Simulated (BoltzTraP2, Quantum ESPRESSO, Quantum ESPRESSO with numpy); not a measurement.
**BN: polar coupling, polarons and model mobilities**

Aim: how strongly do carriers in BN couple to the lattice, and what mobility can be expected? The cell was relaxed beforehand at this level; its volume lies 5.6 % over that of the starting entry.

Program: Quantum ESPRESSO 7.5. Level of theory: DFT LDA, scalar-relativistic, plane waves, PseudoDojo norm-conserving pseudopotentials. Results are calculated unless marked as measured.

Most raw output is cut from this account.

## 1. The structure

Symmetry: Fmm2, No. 42, orthorhombic system. The conventional cell has a = 2.490 Å, b = 6.495 Å, c = 4.306 Å, α = 90.00°, β = 90.00°, γ = 90.00°. Nearest to B lie 3 N at 1.44 Å. Nearest to N lie 3 B at 1.44 Å. Farther neighbours and most contacts between anions are not listed. That group holds within 0.01 Å; judged at 0.001 Å it is Cm (No. 8).

## 2. Ground state

The self-consistent density of the unstrained cell, on which its band runs build.

scf.in reads:

```
&CONTROL
  calculation = 'scf'
  prefix      = 'x'
  outdir      = './tmp'
  pseudo_dir  = './pseudo'
  tprnfor     = .true.
  tstress     = .true.
/
&SYSTEM
  ibrav       = 0
  nat         = 2
  ntyp        = 2
  ecutwfc     = 84.0
  occupations = 'fixed'
  nbnd        = 6
/
&ELECTRONS
  conv_thr         = 1.0d-12
  mixing_beta      = 0.7
  electron_maxstep = 100
/
ATOMIC_SPECIES
 B      10.8100  B.upf
 N      14.0070  N.upf
CELL_PARAMETERS angstrom
     2.487321464   -0.002382553    0.002070078
    -1.238464110    2.157076971   -0.001900714
    -0.622002154   -1.079008877    3.247407109
ATOMIC_POSITIONS crystal
 B      0.002546216   0.002246162  -0.006595019
 N      0.336111181   0.668676235   0.993400019
K_POINTS automatic
 10 10 10 0 0 0
```

Run with:

```sh
$ OMP_NUM_THREADS=1 mpirun -n 4 pw.x -nk 4 -in scf.in > scf.out
```

Wall time 23 s (4 MPI ranks of Arm Neoverse V2, shared host); peak memory 0.08 GiB; 93 s of CPU time.

Numbers from this step:

```
free energy                  : -365.2123 eV
energy per atom              : -182.6062 eV
volume per atom              : 8.707 Å³
pressure                     : 0.09467 GPa
gap on the ground-state mesh : 3.347 eV
```

At this level the gap is 3.35 eV on the k-mesh of the self-consistent run, which can miss the band edges.

## 3. Curvature at the band edges

Central differences along 13 directions give the curvature at each extremum. Two step lengths are used, which the caption names.

bands.in reads:

```
&CONTROL
  verbosity = 'high'
  calculation = 'bands'
  prefix      = 'x'
  outdir      = './tmp'
  pseudo_dir  = './pseudo'
/
&SYSTEM
  nbnd = 12
  ibrav       = 0
  nat         = 2
  ntyp        = 2
  ecutwfc     = 84.0
  occupations = 'fixed'
/
&ELECTRONS
  diago_full_acc = .true.
  diago_thr_init = 1.0d-9
  conv_thr         = 1.0d-12
  mixing_beta      = 0.7
  electron_maxstep = 100
/
ATOMIC_SPECIES
 B      10.8100  B.upf
 N      14.0070  N.upf
CELL_PARAMETERS angstrom
     2.487321464   -0.002382553    0.002070078
    -1.238464110    2.157076971   -0.001900714
    -0.622002154   -1.079008877    3.247407109
ATOMIC_POSITIONS crystal
 B      0.002546216   0.002246162  -0.006595019
 N      0.336111181   0.668676235   0.993400019
K_POINTS crystal
 106
  -0.500000000 -0.500000000 -0.500000000 1
  -0.484165220 -0.507884307 -0.503959789 1
  -0.500015168 -0.486267621 -0.506869184 1
  -0.499986821 -0.500012100 -0.479326364 1
  -0.488813845 -0.495864789 -0.507657240 1
  -0.488792394 -0.515285305 -0.497942747 1
  -0.488793801 -0.505583603 -0.488181526 1
  -0.488812438 -0.505566491 -0.517418462 1
      [... 98 more points cut here ...]
```

Run with:

```sh
$ OMP_NUM_THREADS=1 mpirun -n 4 pw.x -nk 4 -in bands.in > bands.out
```

It took 4.5 s on 4 MPI ranks; peak memory 0.09 GiB.

This step gave:

```
gap                             : 3.245 eV
least direct gap at the extrema : 5.038 eV
```

Principal masses from central differences at 0.008 and 0.03 1/Å; none where several bands meet, where no mass tensor could be fitted or where the gap at the point is too small for a parabola; 0.04 and 0.08 1/Å away from Γ, where the plane-wave count jumps with k. Band extrema:

| band | point | k1 | k2 | k3 | valleys in the zone | degeneracy | E - E_VBM (eV) | direct gap there (eV) | m1 (m_e) | m2 (m_e) | m3 (m_e) | DOS mass of one valley (m_e) | conductivity mass (m_e) | non-parabolicity (1/eV) |
| --- | --- | --- | --- | --- | --- | --- | --- | --- | --- | --- | --- | --- | --- | --- |
| conduction | Y_2 | -0.5 | -0.5 | 0.5 | 1 | 1 | 3.245 | 5.175 | 0.212 | 0.737 | 2.29 | 0.71 | 0.46 | - |
| valence | (-0.63,0.37,0.13) | 0.366 | 0.366 | 0.134 | 2 | 1 | 0 | 5.038 | 0.652 | 0.792 | 1.8 | 0.977 | 0.896 | - |

The refined gap is 3.245 eV, 102 meV under the value on the ground-state mesh, which misses an extremum.

## 4. Deformation potentials

Levels of different cells share no zero. Differences between bands need none; single edges are taken against the potential at the nuclei.

This step: DFT LDA, scalar-relativistic, plane waves, PseudoDojo norm-conserving pseudopotentials (Quantum ESPRESSO with numpy post-processing).

Central differences at +-0.01; hydro per unit volume strain; mean over a degenerate set; potential at the nuclei: smooth potential under a Gaussian of 0.2 Å, mean over atoms; neither reference gives absolute potentials. Deformation, by row:

| strain | band | point | kx (Å⁻¹) | ky (Å⁻¹) | kz (Å⁻¹) | dE/d(strain), from the electrostatic potential at the nuclei (eV) | the same from the deepest semicore band (eV) | lowest branch less the mean (eV) | highest branch less the mean (eV) |
| --- | --- | --- | --- | --- | --- | --- | --- | --- | --- |
| xx | conduction | Y_2 | -1.262 | 0.731 | -0.966 | 0.034 | - | - | - |
| xx | valence | (-0.63,0.37,0.13) | -0.923 | 1.316 | 0.001 | 5.61 | - | - | - |

## 5. Linear response at Γ

The response to fields and displacements at Γ gives ε∞, the Born charges and the optical modes.

This step: DFT LDA, scalar-relativistic, plane waves, PseudoDojo norm-conserving pseudopotentials (Quantum ESPRESSO 7.5).

ph.in reads:

```
phonons
&INPUTPH
  prefix = 'x'
  outdir = './tmp'
  fildyn = 'g.dyn'
  tr2_ph = 1.0d-16
  epsil  = .true.
/
0.000000000 0.000000000 0.000000000
```

scf.in is that of step 2.

Run with:

```sh
$ OMP_NUM_THREADS=1 mpirun -n 4 ph.x -nk 4 -in ph.in > ph.out
```

Elapsed: 4.1 min, on 4 MPI ranks; peak memory 0.1 GiB; 17 min of CPU time.

Numbers from this step:

```yaml
gamma_frequencies: -2.15, -1.49, -1.35, 766.1, 1388, 1389 cm⁻¹ (negative: imaginary), no sum rule, no LO-TO term
gamma_symmetry: A I+R, A I+R, A I+R, A I+R, A I+R, A I+R
```

ε∞:

```
 4.89 -0.01  0.00
-0.01  4.88  0.00
 0.00  0.00  2.76
```

Born charge (rows field, columns displacement), before the sum rule (e), principal values of the symmetric part by kind of site:

```csv
atom,atoms with these values,low,middle,high,mean
B1,1,0.75,2.68,2.69,2.04
N2,1,-2.69,-2.68,-0.75,-2.04
```

In full for N2:

```
-2.68  0.00  0.00
 0.00 -2.69  0.00
 0.00  0.00 -0.75
```

Normalised displacements of the dynamical-matrix file; no sum rule. Modes at Γ, with each element's share of the kinetic energy:

```csv
mode,frequency (cm⁻¹),symmetry,B %,N %
1,-2.2,A I+R,44,56
2,-1.5,A I+R,44,56
3,-1.3,A I+R,44,56
4,766.1,A I+R,56,44
5,1388.3,A I+R,56,44
6,1388.9,A I+R,56,44
```

Displacements in mode 4 (766.1 cm⁻¹), the largest set to 1:
```
B1   0.00  0.00  1.00
N2   0.00  0.00 -0.77
```

Displacements in mode 5 (1388.3 cm⁻¹), the largest set to 1:
```
B1   1.00 -0.58  0.00
N2  -0.77  0.45  0.00
```

The principal values of the ε∞ are 2.76, 4.87 and 4.90. Mean Born charge (rows field, columns displacement), before the sum rule: B1 2.04, N2 -2.04 e.

## 6. dynmat.x

The dynamical matrix is diagonalised with the sum rule, and the modes' dipoles give the ionic part of the static constant.

dynmat.in reads:

```
&INPUT
  fildyn = 'g.dyn'
  asr    = 'simple'
  fileig = 'dynmat.eig'
  lperm  = .true.
/
```

Run with:

```sh
$ dynmat.x -in dynmat.in > dynmat.out
```

Elapsed: 0.47 s, on 1 thread; peak memory 0.1 GiB.

Unit eigenvectors of the mass-weighted matrix after the sum rule; no LO-TO term. Modes at Γ, with each element's share of the kinetic energy:

```
mode  frequency (cm⁻¹)  symmetry  B %  N %
   1               0.0     A I+R   44   56
   2               0.0     A I+R   44   56
   3               0.0     A I+R   44   56
   4             766.1     A I+R   56   44
   5            1388.3     A I+R   56   44
   6            1388.9     A I+R   56   44
```

Each mode apart, no LO-TO term. Lines of the infrared spectrum (strongest = 100):

```
position (cm⁻¹)  label  IR intensity, relative
            766  A I+R                     7.7
           1388  A I+R                     100
           1389  A I+R                     100
```

ε₀ (ions relaxed, fixed cell):

```
 6.62 -0.01  0.00
-0.01  6.61  0.00
 0.00  0.00  3.20
```

The highest mode in this list at Γ, 1388.9 cm⁻¹, has its largest share on B (56 % of the kinetic energy). The strongest infrared line lies at 1389 cm⁻¹ (A I+R), followed by 1388 (A I+R) and 766 (A I+R).

## 7. Zone-centre modes with the field of longitudinal waves

dynmat.in reads:

```
&INPUT
  fildyn = 'g.dyn'
  asr    = 'simple'
  fileig = 'dynmat.eig'
  q(1)   = 1.0
  q(2)   = 0.0
  q(3)   = 0.0
/
```

Run with:

```sh
$ dynmat.x -in dynmat.in > dynmat.out
```

Wall time 0.47 s (1 thread); peak memory 0.1 GiB.

## 8. Zone-centre modes with the field of longitudinal waves

dynmat.in reads:

```
&INPUT
  fildyn = 'g.dyn'
  asr    = 'simple'
  fileig = 'dynmat.eig'
  q(1)   = 0.0
  q(2)   = 0.0
  q(3)   = 1.0
/
```

Run with:

```sh
$ dynmat.x -in dynmat.in > dynmat.out
```

Run time: 0.46 s. Hardware: 1 thread; peak memory 0.1 GiB.

## 9. Models fed with these numbers

The masses and dielectric data now enter closed formulas: Feynman's polaron for polar coupling.

This step: DFT LDA, scalar-relativistic, plane waves, PseudoDojo norm-conserving pseudopotentials (Quantum ESPRESSO with numpy post-processing).

Numbers from this step:

```yaml
electron_hydrogenic_level: 209 meV, effective-mass donor or acceptor, conductivity mass and static constant
electron_bohr_radius: 6.3 Å
froehlich_estimate_of_the_gap_shift: -145.4 meV, zero-point, weak-coupling estimate
```

Isotropic Froehlich model, one effective LO mode; binding, v, w, mass and radius near 0 K, while the mobility takes v and w at 300 K. Polarons, by row:

| carrier | Froehlich alpha | alpha hw (meV) | Feynman binding energy (meV) | v | w | model mass v²/w² (band masses) | radius (Å) | Hellwarth mobility at 300 K (cm²/Vs) |
| --- | --- | --- | --- | --- | --- | --- | --- | --- |
| electron | 0.466 | 66.9 | 67.6 | 3 | 2.89 | 1.08 | 22.9 | 1060 |
| hole | 0.547 | 78.5 | 79.4 | 3.01 | 2.88 | 1.09 | 18 | 455 |

Polar modes alone. Electron mobility, Hellwarth polaron against temperature:

```
temperature (K)  electron mobility, Hellwarth polaron (cm²/Vs)
            100                                          2.5e7
            150                                          1.4e5
            200                                          11800
            300                                           1060
            400                                            336
            500                                            174
            700                                           83.7
```

Polar modes alone. Table of hole mobility, Hellwarth polaron by temperature:

| temperature (K) | hole mobility, Hellwarth polaron (cm²/Vs) |
| --- | --- |
| 100 | 1.1e7 |
| 150 | 62200 |
| 200 | 5070 |
| 300 | 455 |
| 400 | 145 |
| 500 | 74.7 |
| 700 | 36 |

Formulas: α = (e²/4πε₀ħ)(1/ε∞ − 1/ε₀)√(m/2ħω) with the density-of-states mass of one valley; Feynman's variational v and w at temperature (Ōsaka), with Hellwarth's mobility on the conductivity mass; acoustic rate ∝ D² kT g(E)/C; Brooks–Herring impurities; elastic rates added at each energy, and the polar term solved with its in-scattering on Rode's ladder of energies E ± ħω; hydrogenic level 13.6 eV · m/ε₀² on the conductivity mass.

The models took:

| Property | Result |
| --- | --- |
| masses from | DFT LDA, scalar-relativistic, plane waves, PseudoDojo norm-conserving pseudopotentials  |
| coupling from | DFT LDA, scalar-relativistic, plane waves, PseudoDojo norm-conserving pseudopotentials  |
| ε∞ | 4.176  |
| ε static | 5.476  |
| LO energy | 143.5 meV, effective (Hellwarth-Biaggio B) |
| electron DOS mass | 0.71 m_e, one valley and band |
| electron conductivity mass | 0.46 m_e |
| electron valleys or bands | 1  |
| hole DOS mass | 0.977 m_e, one valley and band |
| hole conductivity mass | 0.896 m_e |
| hole valleys or bands | 2  |

## 10. What came out

```json
{"electron polaron": "α = 0.466, binding 67.6 meV, Hellwarth mobility (polar modes) 1060 cm²/Vs at 300 K", "hole polaron": "α = 0.547, binding 79.4 meV, Hellwarth mobility (polar modes) 455 cm²/Vs at 300 K", "electron hydrogenic level": "209 meV, effective-mass donor or acceptor, conductivity mass and static constant", "electron bohr radius": "6.3 Å", "Fröhlich estimate of the gap shift": "-145.4 meV, zero-point, weak-coupling estimate"}
```

In words: Both carriers couple weakly to the polar modes (α under 1), and a band picture holds. No relaxation-time mobility is given for the electron: no elastic constants were obtained for the acoustic part. No relaxation-time mobility is given for the hole: no elastic constants were obtained for the acoustic part. The continuum model cannot tell whether a carrier traps itself on a few atoms, as holes do in many halides and oxides. The masses differ strongly by direction, which one averaged mobility hides. These are closed-form models on parabolic, isotropic bands, good for trends. They leave out intervalley, optical deformation and piezoelectric scattering, so where polar coupling is weak the mobilities can be several times too high, for holes up to ten times. Semilocal functionals usually give gaps that are too small, and light masses that are too light along with them.

[Launcher and loader lines and one remark on files are left out of these logs.]

[Logs are printed without paths, hosts, clocks, repeated set-up lines and the standing remarks that a program may print on its own settings, such as how far it seeks lower states.]

[Hosts, paths, dates, database ids (printed as entryN), source tags and the programs' standing remarks are cut or masked in the printed files.]
